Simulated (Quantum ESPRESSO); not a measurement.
# NaBi (P4/mmm): zone-centre phonons

Which modes does NaBi (P4/mmm) have at the zone centre?

Calculated with Quantum ESPRESSO 7.5; DFT LDA, scalar-relativistic, plane waves, PseudoDojo norm-conserving pseudopotentials.

## 1. The starting structure

Symmetry: P4/mmm, No. 123, tetragonal system. The conventional cell has a = 3.405 Å, b = 3.405 Å, c = 4.867 Å, α = 90.00°, β = 90.00°, γ = 90.00°. Na has 4 Na at 3.41 Å and 8 Bi at 3.42 Å nearest. Bi has 4 Bi at 3.41 Å and 8 Na at 3.42 Å nearest. Farther neighbours are not listed.

Coordinates:

```
Na Bi
1.0
     3.40520    0.00000    0.00000
     0.00000    3.40520    0.00000
     0.00000    0.00000    4.86714
Na Bi
1 1
Direct
  0.50000 0.50000 0.50000
  0.00000 0.00000 0.00000
```

## 2. A probe with smearing

Before anything dear is run, a loose run with smearing shows whether this is a metal and how far the cell is from rest.

Contents of probe.in:

```
 &control
    calculation='scf',
    prefix='x',
    outdir='./tmp',
    pseudo_dir='./pseudo',
    tprnfor=.true.,
    tstress=.true.,
    verbosity='high',
 /
 &system
    ibrav=6,
    celldm(1)=6.43490224,
    celldm(3)=1.42932381,
    nat=2,
    ntyp=2,
    ecutwfc=88.0,
    occupations='smearing',
    smearing='gaussian',
    degauss=0.01,
 /
 &electrons
    conv_thr=1.0d-07,
    mixing_beta=0.7,
    electron_maxstep=100,
 /
ATOMIC_SPECIES
 Na     22.9898  Na.upf
 Bi    208.9804  Bi.upf
ATOMIC_POSITIONS crystal
 Na     0.500000000   0.500000000   0.500000000
 Bi     0.000000000   0.000000000   0.000000000
K_POINTS automatic
 6 6 4 0 0 0
```

On the command line:

```bash
OMP_NUM_THREADS=1 mpirun -n 4 pw.x -nk 4 -in probe.in > probe.out
```

The log of the run:

```text
[banners, grids, parts of the stress and lines that vanish by symmetry left out]
Program PWSCF v.7.5
     bravais-lattice index     =            6
     lattice parameter (alat)  =       6.4349  a.u.
[...]
kinetic-energy cutoff     =      88.0000  Ry
     charge density cutoff     =     352.0000  Ry
     scf convergence threshold =      1.0E-07
[...]
Exchange-correlation= SLA  PW   NOGX NOGC
                           (   1   4   0   0   0   0   0)
[...]
16 Sym. Ops., with inversion, found
[...]
(     0          1          0      )
                  (     0          0          1      )
[...]
(  0.0000000  1.0000000  0.0000000 )
                  (  0.0000000  0.0000000  1.0000000 )
[...]
(     0         -1          0      )
                  (     0          0          1      )
[...]
(  0.0000000  0.0000000 -1.0000000 )
[...]
(     1          0          0      )
                  (     0          0         -1      )
[...]
( -1.0000000  0.0000000  0.0000000 )
                  (  0.0000000  0.0000000 -1.0000000 )
[...]
number of k points=    30  Gaussian smearing, width (Ry)=  0.0100
[...]
End of self-consistent calculation
[...]
the Fermi energy is     7.6710 ev
!    total energy              =    -255.11981800 Ry
[...]
convergence has been achieved in   5 iterations
[...]
atom    1 type  1   force =     0.00000000    0.00000000    0.00000000
     atom    2 type  2   force =     0.00000000    0.00000000    0.00000000
[...]
Total force =     0.000000     Total SCF correction =     0.000000
[...]
total   stress  (Ry/bohr**3)                   (kbar)     P=      -19.04
[...]
XML data file, charge density, pseudopotentials, collected wavefunctions

   JOB DONE.
```

It took 6.4 s on 4 MPI ranks of Arm Neoverse V1, shared host.

Numbers from this step:

```
volume per atom   : 28.22 Å³
pressure          : -1.904 GPa
gap on the k-mesh : 0 eV
```

No gap opens on this mesh, so smearing is kept; the start stands at -1.9 GPa.

## 3. Relaxation

The relaxation runs at a cutoff a fifth above that of the response, since stress converges more slowly with the basis than frequencies do. Forces and stress are brought to rest with tight thresholds.

Contents of relax.in:

```
 &control
    calculation='vc-relax',
    prefix='x',
    outdir='./tmp',
    pseudo_dir='./pseudo',
    tprnfor=.true.,
    tstress=.true.,
    forc_conv_thr=2.0d-05,
    etot_conv_thr=1.0d-07,
    nstep=40,
 /
 &system
    ibrav=6,
    celldm(1)=6.43490224,
    celldm(3)=1.42932381,
    nat=2,
    ntyp=2,
    ecutwfc=106,
    occupations='smearing',
    smearing='mv',
    degauss=0.02,
 /
 &electrons
    conv_thr=1.0d-11,
    mixing_beta=0.7,
    electron_maxstep=100,
 /
 &ions
 /
 &cell
    press_conv_thr=0.2,
 /
ATOMIC_SPECIES
 Na     22.9898  Na.upf
 Bi    208.9804  Bi.upf
ATOMIC_POSITIONS crystal
 Na     0.500000000   0.500000000   0.500000000
 Bi     0.000000000   0.000000000   0.000000000
K_POINTS automatic
 10 10 6 0 0 0
```

On the command line:

```bash
OMP_NUM_THREADS=1 mpirun -n 4 pw.x -nk 4 -in relax.in > relax.out
```

The log of the run:

```text
[banners, grids, parts of the stress and lines that vanish by symmetry left out]
[banner, memory and clock lines left out]
Program PWSCF v.7.5

[...]
kinetic-energy cutoff     =     106.0000  Ry
     charge density cutoff     =     424.0000  Ry
     scf convergence threshold =      1.0E-11
[...]
energy convergence thresh.=      1.0E-07
     force convergence thresh. =      2.0E-05
     press convergence thresh. =      2.0E-01
     Exchange-correlation= SLA  PW   NOGX NOGC
                           (   1   4   0   0   0   0   0)
[...]
16 Sym. Ops., with inversion, found
[...]
number of k points=    84  Marzari-Vanderbilt smearing, width (Ry)=  0.0200
[...]
End of self-consistent calculation
[...]
the Fermi energy is     7.3601 ev
!    total energy              =    -255.11943268 Ry
[...]
convergence has been achieved in   8 iterations
[...]
atom    1 type  1   force =     0.00000000    0.00000000    0.00000000
     atom    2 type  2   force =     0.00000000    0.00000000    0.00000000
     Total force =     0.000000     Total SCF correction =     0.000000
[...]
total   stress  (Ry/bohr**3)                   (kbar)     P=      -17.74
[...]
number of bfgs steps    =   0
[...]
CELL_PARAMETERS (alat=  6.43490224)
[...]
ATOMIC_POSITIONS (crystal)
Na               0.5000000000        0.5000000000        0.5000000000
Bi               0.0000000000        0.0000000000        0.0000000000
[...]
New effective cutoffs (rho, wfc):  426.54  106.67
[...]
End of self-consistent calculation
[...]
the Fermi energy is     7.4666 ev
!    total energy              =    -255.11981774 Ry
[...]
convergence has been achieved in   5 iterations
[...]
atom    1 type  1   force =     0.00000000    0.00000000    0.00000000
     atom    2 type  2   force =     0.00000000    0.00000000    0.00000000
     Total force =     0.000000     Total SCF correction =     0.000000
[...]
total   stress  (Ry/bohr**3)                   (kbar)     P=      -15.14
[...]
number of bfgs steps    =   1
[...]
WARNING: bfgs curvature condition failed, Theta= 0.942
[...]
CELL_PARAMETERS (alat=  6.43490224)
[...]
ATOMIC_POSITIONS (crystal)
Na               0.5000000000        0.5000000000        0.5000000000
Bi               0.0000000000        0.0000000000        0.0000000000
[...]
New effective cutoffs (rho, wfc):  430.68  107.71
[...]
End of self-consistent calculation
[...]
the Fermi energy is     7.6223 ev
!    total energy              =    -255.12026274 Ry
[...]
convergence has been achieved in   7 iterations
[...]
atom    1 type  1   force =     0.00000000    0.00000000    0.00000000
     atom    2 type  2   force =     0.00000000    0.00000000    0.00000000
     Total force =     0.000000     Total SCF correction =     0.000000
[...]
total   stress  (Ry/bohr**3)                   (kbar)     P=      -11.19
[...]
number of bfgs steps    =   2
[...]
CELL_PARAMETERS (alat=  6.43490224)
[...]
ATOMIC_POSITIONS (crystal)
[...]
New effective cutoffs (rho, wfc):  436.99  109.29
[...]
End of self-consistent calculation
[...]
the Fermi energy is     7.8484 ev
[...]
number of bfgs steps    =   8
[...]
the Fermi energy is     8.0445 ev
!    total energy              =    -255.12082959 Ry
[...]
convergence has been achieved in   6 iterations
[...]
atom    1 type  1   force =     0.00000000    0.00000000    0.00000000
     atom    2 type  2   force =     0.00000000    0.00000000    0.00000000
     Total force =     0.000000     Total SCF correction =     0.000000
[...]
total   stress  (Ry/bohr**3)                   (kbar)     P=        0.22
[...]
number of bfgs steps    =   9
[...]
the Fermi energy is     8.0427 ev
!    total energy              =    -255.12084039 Ry
[...]
convergence has been achieved in   6 iterations
[...]
atom    1 type  1   force =     0.00000000    0.00000000    0.00000000
     atom    2 type  2   force =     0.00000000    0.00000000    0.00000000
     Total force =     0.000000     Total SCF correction =     0.000000
[...]
total   stress  (Ry/bohr**3)                   (kbar)     P=        0.07
[...]
number of bfgs steps    =  10
[...]
New effective cutoffs (rho, wfc):  451.91  113.02
[...]
the Fermi energy is     8.0416 ev
!    total energy              =    -255.12084133 Ry
[...]
convergence has been achieved in   6 iterations
[...]
atom    1 type  1   force =     0.00000000    0.00000000    0.00000000
     atom    2 type  2   force =     0.00000000    0.00000000    0.00000000
     Total force =     0.000000     Total SCF correction =     0.000000
[...]
total   stress  (Ry/bohr**3)                   (kbar)     P=        0.00
[...]
number of bfgs steps    =  11
[...]
small trust_radius: resetting bfgs history
[...]
CELL_PARAMETERS (alat=  6.43490224)
[...]
ATOMIC_POSITIONS (crystal)
[...]
New effective cutoffs (rho, wfc):  451.91  113.02
[...]
End of self-consistent calculation
[...]
the Fermi energy is     8.0415 ev
!    total energy              =    -255.12084133 Ry
[...]
convergence has been achieved in   2 iterations
[...]
atom    1 type  1   force =     0.00000000    0.00000000    0.00000000
     atom    2 type  2   force =     0.00000000    0.00000000    0.00000000
     Total force =     0.000000     Total SCF correction =     0.000000
[...]
total   stress  (Ry/bohr**3)                   (kbar)     P=        0.00
[...]
bfgs converged in  13 scf cycles and  12 bfgs steps
[...]
End of BFGS Geometry Optimization
     Final enthalpy           =    -255.1208413293 Ry
     File ./tmp/x.bfgs deleted, as requested
[...]
CELL_PARAMETERS (alat=  6.43490224)
[...]
ATOMIC_POSITIONS (crystal)
Na               0.5000000000        0.5000000000        0.5000000000
Bi               0.0000000000        0.0000000000        0.0000000000
[...]
Final scf calculation at the relaxed structure.
[...]
kinetic-energy cutoff     =     106.0000  Ry
     charge density cutoff     =     424.0000  Ry
     scf convergence threshold =      1.0E-13
[...]
press convergence thresh. =      2.0E-01
     Exchange-correlation= SLA  PW   NOGX NOGC
                           (   1   4   0   0   0   0   0)
[...]
16 Sym. Ops., with inversion, found
[...]
number of k points=    84  Marzari-Vanderbilt smearing, width (Ry)=  0.0200
[...]
End of self-consistent calculation
[...]
the Fermi energy is     8.0415 ev
!    total energy              =    -255.12084026 Ry
[...]
convergence has been achieved in   9 iterations
[...]
atom    1 type  1   force =     0.00000000    0.00000000    0.00000000
     atom    2 type  2   force =     0.00000000    0.00000000    0.00000000
     Total force =     0.000000     Total SCF correction =     0.000000
[...]
total   stress  (Ry/bohr**3)                   (kbar)     P=        0.00
[...]
XML data file, charge density, pseudopotentials, collected wavefunctions
```

Run time: 5.2 min. Hardware: 4 MPI ranks.

Step by step:

| step | energy less that of the first step (eV) | largest force (eV/Å) | volume (Å³) |
| --- | --- | --- | --- |
| 1 | 0.0000 | 0.0000 | 56.44 |
| 2 | -0.0052 | 0.0000 | 55.93 |
| 3 | -0.0113 | 0.0000 | 55.20 |
| 4 | -0.0167 | 0.0000 | 54.17 |
| 5 | -0.0183 | 0.0000 | 53.26 |
| 6 | -0.0184 | 0.0000 | 53.27 |
| 7 | -0.0185 | 0.0000 | 53.27 |
| 8 | -0.0186 | 0.0000 | 53.27 |
| 9 | -0.0188 | 0.0000 | 53.26 |
| 10 | -0.0190 | 0.0000 | 53.24 |
| 11 | -0.0192 | 0.0000 | 53.22 |
| 12 | -0.0192 | 0.0000 | 53.21 |
| 13 | -0.0192 | 0.0000 | 53.21 |
| 14 | -0.0192 | 0.0000 | 53.21 |

```csv
"conventional cell, symmetrised",before,after,change
a (Å),3.405,3.360,-1.3 %
b (Å),3.405,3.360,-1.3 %
c (Å),4.867,4.713,-3.2 %
volume (Å³/atom),28.22,26.61,-5.7 %
```

The relaxed structure:

```xyz
2
Lattice="3.3602 0.0000 0.0000 0.0000 3.3602 0.0000 0.0000 0.0000 4.7126" Properties=species:S:1:pos:R:3 pbc="T T T"
Na    1.6801    1.6801    2.3563
Bi    0.0000    0.0000    0.0000
```

The last row of the table of steps is pw.x's closing run on a basis chosen anew for the final cell, so its energy can jump.

Numbers from this step:

| Item | Value |
| --- | --- |
| volume per atom | 26.61 Å³ |
| pressure | 6.67e-4 GPa |

The volume changes by -5.7 % from the cell with which this run began.

## 4. Self-consistent run for the response

The response is built on this ground state, so it is converged far tighter than an energy would need. Smearing stays on, as the first look found no gap above 0.3 eV.

Contents of scf.in:

```
 &control
    calculation='scf',
    prefix='x',
    outdir='./tmp',
    pseudo_dir='./pseudo',
    tprnfor=.true.,
    tstress=.true.,
 /
 &system
    ibrav=6,
    celldm(1)=6.34992892,
    celldm(3)=1.40247414,
    nat=2,
    ntyp=2,
    ecutwfc=88.0,
    occupations='smearing',
    smearing='mv',
    degauss=0.02,
 /
 &electrons
    conv_thr=1.0d-12,
    mixing_beta=0.7,
    electron_maxstep=100,
 /
ATOMIC_SPECIES
 Na     22.9898  Na.upf
 Bi    208.9804  Bi.upf
ATOMIC_POSITIONS crystal
 Na     0.500000000   0.500000000   0.500000000
 Bi     0.000000000   0.000000000   0.000000000
K_POINTS automatic
 10 10 6 0 0 0
```

On the command line:

```bash
OMP_NUM_THREADS=1 mpirun -n 4 pw.x -nk 4 -in scf.in > scf.out
```

The log of the run:

```text
[banners, grids, parts of the stress and lines that vanish by symmetry left out]
[banner, memory and clock lines left out]
Program PWSCF v.7.5

[...]
kinetic-energy cutoff     =      88.0000  Ry
     charge density cutoff     =     352.0000  Ry
     scf convergence threshold =      1.0E-12
[...]
Exchange-correlation= SLA  PW   NOGX NOGC
                           (   1   4   0   0   0   0   0)
[...]
16 Sym. Ops., with inversion, found
[...]
number of k points=    84  Marzari-Vanderbilt smearing, width (Ry)=  0.0200
[...]
End of self-consistent calculation
[...]
the Fermi energy is     8.0415 ev
!    total energy              =    -255.12081680 Ry
[...]
convergence has been achieved in   8 iterations
[...]
atom    1 type  1   force =     0.00000000    0.00000000    0.00000000
     atom    2 type  2   force =     0.00000000    0.00000000    0.00000000
     Total force =     0.000000     Total SCF correction =     0.000000
[...]
total   stress  (Ry/bohr**3)                   (kbar)     P=       -0.00
[...]
XML data file, charge density, pseudopotentials, collected wavefunctions
```

Run time: 21 s. Hardware: 4 MPI ranks.

This step gave:

```
pressure : -3.33e-4 GPa
```

The cell stands at -3.3e-4 GPa, close enough for phonons.

(Continued in part 2 of 2.)

[Host names and launcher messages were left out of these logs when they were recorded.]

[Logs are printed without paths, hosts, clocks, repeated set-up lines and the standing remarks that a program may print on its own settings, such as how far it seeks lower states.]

[Hosts, paths, dates, database ids (printed as entryN), source tags and the programs' standing remarks are cut or masked in the printed files.]
